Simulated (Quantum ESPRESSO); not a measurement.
# Collinear magnetic orders of TbCd with Quantum ESPRESSO

Does TbCd prefer parallel or opposed moments, or none?

Calculated with Quantum ESPRESSO 7.5; PBE with U = 3.6 eV on Tb f (atomic projectors); plane waves with SSSP 1.3 efficiency PBE potentials, no spin-orbit coupling.

**1. Set-up**

Symmetry: Pm-3m, No. 221, cubic system. Conventional cell: a = 3.734 Å, b = 3.734 Å, c = 3.734 Å, α = 90.00°, β = 90.00°, γ = 90.00°. Nearest to Tb lie 8 Cd at 3.23 Å. Nearest to Cd lie 8 Tb at 3.23 Å. Farther neighbours are not listed.

The cell comes from the Crystallography Open Database.

**2. Start 1: ferro +**

The signs are those of the starting moments on the seeded atoms, the atoms that are given a moment.

Contents of pw.in:

```
&CONTROL
  calculation = 'scf'
  prefix = 'pwscf'
  outdir = './tmp'
  pseudo_dir = './pseudo'
  disk_io = 'nowf'
  tprnfor = .true.
  tstress = .true.
/
&SYSTEM
  ibrav = 0
  celldm(1) = 8
  nat = 2
  ntyp = 2
  ecutwfc = 60
  ecutrho = 480
  nbnd = 26
  occupations = 'smearing'
  smearing = 'fd'
  degauss = 0.00999582
  nspin = 2
  starting_magnetization(1) = 0.3158
  starting_magnetization(2) = 0
/
&ELECTRONS
  conv_thr = 4d-09
  electron_maxstep = 150
  mixing_beta = 0.3
/
ATOMIC_SPECIES
Tb    158.9254 Tb.paw.z_19.atompaw.wentzcovitch.v1.2.upf
Cd    112.4140 Cd.pbe-dn-rrkjus_psl.0.3.1.UPF
CELL_PARAMETERS alat
   0.8820296686691    0.0000000000000    0.0000000000000
   0.0000000000000    0.8820296686691    0.0000000000000
   0.0000000000000    0.0000000000000    0.8820296686691
ATOMIC_POSITIONS crystal
Tb      0.0000000000    0.0000000000    0.0000000000
Cd      0.5000000000    0.5000000000    0.5000000000
K_POINTS automatic
8 8 8 0 0 0
HUBBARD {atomic}
U Tb-4f 3.6000
```

Run with:

```sh
$ OMP_NUM_THREADS=1 mpirun -n 4 pw.x -nk 4 -in pw.in > pw.out
```

The log of the run:

```text
Program PWSCF v.7.5 starts

     file Tb.paw.z_19.atompaw.wentzcovitch.v1.2.upf: wavefunction(s)  6S 0P 5D 0D 4F 0F renormalized
     file Cd.pbe-dn-rrkjus_psl.0.3.1.UPF: wavefunction(s)  4D renormalized
     Message from routine setup:
     using ibrav=0 with symmetry is DISCOURAGED, use correct ibrav instead

     K-points division:     npool     =       4
     Subspace diagonalization in iterative solution of the eigenvalue problem:

     G-vector sticks info
     --------------------
     sticks:   dense  smooth     PW     G-vecs:    dense   smooth      PW
     Sum        1901     949    293                62525    22119    3743

     Using Slab Decomposition

     bravais-lattice index     =            0
     lattice parameter (alat)  =       8.0000  a.u.
     unit-cell volume          =     351.3335 (a.u.)^3
     number of atoms/cell      =            2
     number of atomic types    =            2
     number of electrons       =        31.00
     number of Kohn-Sham states=           26
     kinetic-energy cutoff     =      60.0000  Ry
     charge density cutoff     =     480.0000  Ry
     scf convergence threshold =      4.0E-09
     mixing beta               =       0.3000
     number of iterations used =            8  plain     mixing
     Exchange-correlation= PBE
                           (   1   4   3   4   0   0   0)
     Hubbard projectors: atomic
     Hubbard parameters of DFT+U (Dudarev formulation) in eV:
     U(Tb-4f) =  3.6000

     Internal variables: lda_plus_u =T, lda_plus_u_kind = 0

     Internal variables: orbital_resolved =F, hub_pot_fix =F, apply_U = F

     celldm(1)=   8.000000  celldm(2)=   0.000000  celldm(3)=   0.000000
     celldm(4)=   0.000000  celldm(5)=   0.000000  celldm(6)=   0.000000

     crystal axes: (cart. coord. in units of alat)
               a(1) = (   0.882030   0.000000   0.000000 )
               a(2) = (   0.000000   0.882030   0.000000 )
               a(3) = (   0.000000   0.000000   0.882030 )

     reciprocal axes: (cart. coord. in units 2 pi/alat)
               b(1) = (  1.133749  0.000000  0.000000 )
               b(2) = (  0.000000  1.133749  0.000000 )
               b(3) = (  0.000000  0.000000  1.133749 )

     PseudoPot. # 1 for Tb read from file:
     Tb.paw.z_19.atompaw.wentzcovitch.v1.2.upf
     Pseudo is Projector augmented-wave + core cor, Zval = 19.0
     Generated using ATOMPAW code
     Shape of augmentation charge: BESSEL
     Using radial grid of 1111 points,  8 beta functions with:
                l(1) =   0
                l(2) =   0
                l(3) =   1
                l(4) =   1
                l(5) =   2
                l(6) =   2
                l(7) =   3
                l(8) =   3
     Q(r) pseudized with 0 coefficients

     PseudoPot. # 2 for Cd read from file:
     Cd.pbe-dn-rrkjus_psl.0.3.1.UPF
     Pseudo is Ultrasoft + core correction, Zval = 12.0
     Generated using "atomic" code by A. Dal Corso  v.5.0.99 svn rev. 10869
     Using radial grid of 1239 points,  6 beta functions with:
                l(1) =   0
                l(2) =   0
                l(3) =   1
                l(4) =   1
                l(5) =   2
                l(6) =   2
     Q(r) pseudized with 0 coefficients

     atomic species   valence    mass     pseudopotential
     Tb               19.00   158.92540     Tb( 1.00)
     Cd               12.00   112.41400     Cd( 1.00)

     Starting magnetic structure
     atomic species   magnetization
     Tb              0.316
     Cd              0.000

     48 Sym. Ops., with inversion, found

   Cartesian axes

     site n.     atom                  positions (alat units)
         1        Tb     tau(   1) = (   0.0000000   0.0000000   0.0000000  )
         2        Cd     tau(   2) = (   0.4410148   0.4410148   0.4410148  )

     number of k points=    35  Fermi-Dirac smearing, width (Ry)=  0.0100
                       cart. coord. in units 2pi/alat
        k(    1) = (   0.0000000   0.0000000   0.0000000), wk =   0.0019531
        k(    2) = (   0.0000000   0.0000000   0.1417186), wk =   0.0117188
        k(    3) = (   0.0000000   0.0000000   0.2834372), wk =   0.0117188
        k(    4) = (   0.0000000   0.0000000   0.4251558), wk =   0.0117188
        k(    5) = (   0.0000000   0.0000000  -0.5668744), wk =   0.0058594
        [... 30 further k-points ...]

     Dense  grid:    62525 G-vectors     FFT dimensions: (  50,  50,  50)

     Smooth grid:    22119 G-vectors     FFT dimensions: (  36,  36,  36)

     Generating pointlists ...
     new r_m :   0.3151 (alat units)  2.5207 (a.u.) for type    1
     new r_m :   0.3151 (alat units)  2.5207 (a.u.) for type    2

     Initial potential from superposition of free atoms

     starting charge      30.9907, renormalised to      31.0000

     STARTING HUBBARD OCCUPATIONS:

     =================== HUBBARD OCCUPATIONS ===================
     ------------------------ ATOM    1 ------------------------
     Tr[ns(  1)] (up, down, total) =   7.00000  1.00000  8.00000
     Atomic magnetic moment for atom   1 =   6.00000
     [... lines left out ...]
     Number of occupied Hubbard levels =    8.0000

     Atomic wfc used for Hubbard projectors are NOT orthogonalized

     Starting wfcs are   41 randomized atomic wfcs
     Checking if some PAW data can be deallocated...

     Self-consistent Calculation

     iteration #  1     ecut=    60.00 Ry     beta= 0.30
     Davidson diagonalization with overlap
     ethr =  1.00E-02,  avg # of iterations =  4.0

     =================== HUBBARD OCCUPATIONS ===================
     ------------------------ ATOM    1 ------------------------
     Tr[ns(  1)] (up, down, total) =   7.00040  1.74757  8.74796
     Atomic magnetic moment for atom   1 =   5.25283
     [... lines left out ...]
     Number of occupied Hubbard levels =    8.7480

     Threshold (ethr) on eigenvalues was too large:
     Diagonalizing with lowered threshold

     Davidson diagonalization with overlap
     ethr =  8.11E-04,  avg # of iterations =  1.4

     total energy              =    -850.78025335 Ry
     estimated scf accuracy    <       0.24814007 Ry

     total magnetization       =     5.89 Bohr mag/cell
     absolute magnetization    =     5.89 Bohr mag/cell

     iteration #  2     ecut=    60.00 Ry     beta= 0.30
     Davidson diagonalization with overlap
     ethr =  8.00E-04,  avg # of iterations =  2.5

     total energy              =    -850.88459486 Ry
     estimated scf accuracy    <       1.40419910 Ry

     total magnetization       =     7.62 Bohr mag/cell
     absolute magnetization    =     7.67 Bohr mag/cell

     iteration #  3     ecut=    60.00 Ry     beta= 0.30
     Davidson diagonalization with overlap
     ethr =  8.00E-04,  avg # of iterations =  1.1

     total energy              =    -850.87124588 Ry
     estimated scf accuracy    <       0.43782227 Ry

     total magnetization       =     7.13 Bohr mag/cell
     absolute magnetization    =     7.16 Bohr mag/cell

     [... further iterations left out ...]

     iteration # 17     ecut=    60.00 Ry     beta= 0.30
     Davidson diagonalization with overlap
     ethr =  3.07E-07,  avg # of iterations =  1.0

     total energy              =    -850.98880579 Ry
     estimated scf accuracy    <       0.00000052 Ry

     total magnetization       =     6.30 Bohr mag/cell
     absolute magnetization    =     6.30 Bohr mag/cell

     iteration # 18     ecut=    60.00 Ry     beta= 0.30
     Davidson diagonalization with overlap
     ethr =  1.68E-09,  avg # of iterations =  4.0

     total energy              =    -850.98880634 Ry
     estimated scf accuracy    <       0.00000124 Ry

     total magnetization       =     6.29 Bohr mag/cell
     absolute magnetization    =     6.30 Bohr mag/cell

     iteration # 19     ecut=    60.00 Ry     beta= 0.30
     Davidson diagonalization with overlap
     ethr =  1.68E-09,  avg # of iterations =  2.0

     total energy              =    -850.98880652 Ry
     estimated scf accuracy    <       0.00000032 Ry

     total magnetization       =     6.29 Bohr mag/cell
     absolute magnetization    =     6.30 Bohr mag/cell

     iteration # 20     ecut=    60.00 Ry     beta= 0.30
     Davidson diagonalization with overlap
     ethr =  1.03E-09,  avg # of iterations =  1.9

     Magnetic moment per site  (integrated on atomic sphere of radius R)
     atom   1 (R=0.315)  charge= 16.9688  magn=  6.0506
     atom   2 (R=0.315)  charge= 11.1279  magn=  0.0237

     End of self-consistent calculation

     =================== HUBBARD OCCUPATIONS ===================
     ------------------------ ATOM    1 ------------------------
     Tr[ns(  1)] (up, down, total) =   7.00162  1.16479  8.16641
     Atomic magnetic moment for atom   1 =   5.83683
     [... lines left out ...]
     Number of occupied Hubbard levels =    8.1664

     [... lines left out ...]
     the Fermi energy is    12.4355 ev

!    total energy              =    -850.98880657 Ry
     estimated scf accuracy    <          1.2E-09 Ry
     smearing contrib. (-TS)   =      -0.02700813 Ry
     internal energy E=F+TS    =    -850.96179844 Ry

     The total energy is F=E-TS. E is the sum of the following terms:
     one-electron contribution =    -156.67886959 Ry
     hartree contribution      =     102.93897602 Ry
     xc contribution           =     -68.68654518 Ry
     ewald contribution        =    -254.88343722 Ry
     Hubbard energy            =       0.09603443 Ry
     one-center paw contrib.   =    -473.74795689 Ry

     total magnetization       =     6.29 Bohr mag/cell
     absolute magnetization    =     6.30 Bohr mag/cell

     convergence has been achieved in  20 iterations

     Forces acting on atoms (cartesian axes, Ry/au):

     atom    1 type  1   force =     0.00000000    0.00000000    0.00000000
     atom    2 type  2   force =     0.00000000    0.00000000    0.00000000

     Total force =     0.000000     Total SCF correction =     0.000000

     Computing stress (Cartesian axis) and pressure

          total   stress  (Ry/bohr**3)                   (kbar)     P=       22.52
   0.00015309   0.00000000   0.00000000           22.52        0.00        0.00
   0.00000000   0.00015309   0.00000000            0.00       22.52        0.00
   0.00000000   0.00000000   0.00015309            0.00        0.00       22.52

=------------------------------------------------------------------------------=
   JOB DONE.
=------------------------------------------------------------------------------=
```

Elapsed: 77 s, on 4 MPI ranks of Arm Neoverse V1, shared host; peak memory 0.98 GiB; 5.1 min of CPU time.

Spin moment in the atom's sphere by atom:

```csv
atom,spin moment in the atom's sphere (μB)
Tb1,6.05
Cd2,0.02
```

Read from the output:

- smearing term TS: 0.3675 eV
- pressure: 2.252 GPa
- magnetization: 6.29 μB
- absolute magnetization: 6.296 μB
- final state: ferromagnetic

Spin density in the ac plane at fractional y = 0.000, with atoms of Tb within 0.2 Å of it.

Ten even steps from '0' (0.0 e/Å³) to '9' (9.2 e/Å³), each cell a mean:
```
85200000000037
32000000000013
00000000000000
00000000000000
00000000000000
00000000000000
00000000000000
00000000000000
00000000000000
00000000000000
11000000000001
64100000000025
96200000000048
```
Columns run along a (3.7 Å), rows up along c (3.7 Å). Atoms in or near the plane, at fractional coordinates: Tb at (0.00, 0.00).

Valence density in the ac plane at fractional y = 0.000, with atoms of Tb within 0.2 Å of it. It is the smooth field of the valence electrons, not physical close to the nuclei.

Ten steps, logarithmic in the rise over the least value, from '0' (0 e/Å³) to '9' (15 e/Å³), each cell a mean:
```
99742000013689
87531000002468
55320000001245
22100000000122
00000000000000
00000000000000
00000000000000
00000000000000
11000000000011
43210000000134
76421000001357
98641000012578
99752000013689
```
Columns run along a (3.7 Å), rows up along c (3.7 Å). Atoms in or near the plane, at fractional coordinates: Tb at (0.00, 0.00).

(Continued in part 2 of 3.)

[Logs and program files are shortened in this print: banners, set-up blocks, solver, clock and traceback lines can be left out without a mark of their own.]

[Logs are printed without paths, hosts, clocks, repeated set-up lines and the standing remarks that a program may print on its own settings, such as how far it seeks lower states.]

[Hosts, paths, dates, database ids (printed as entryN), source tags and the programs' standing remarks are cut or masked in the printed files.]

[Where a cell is said to come from a database of computed structures, the database is the Materials Project.]
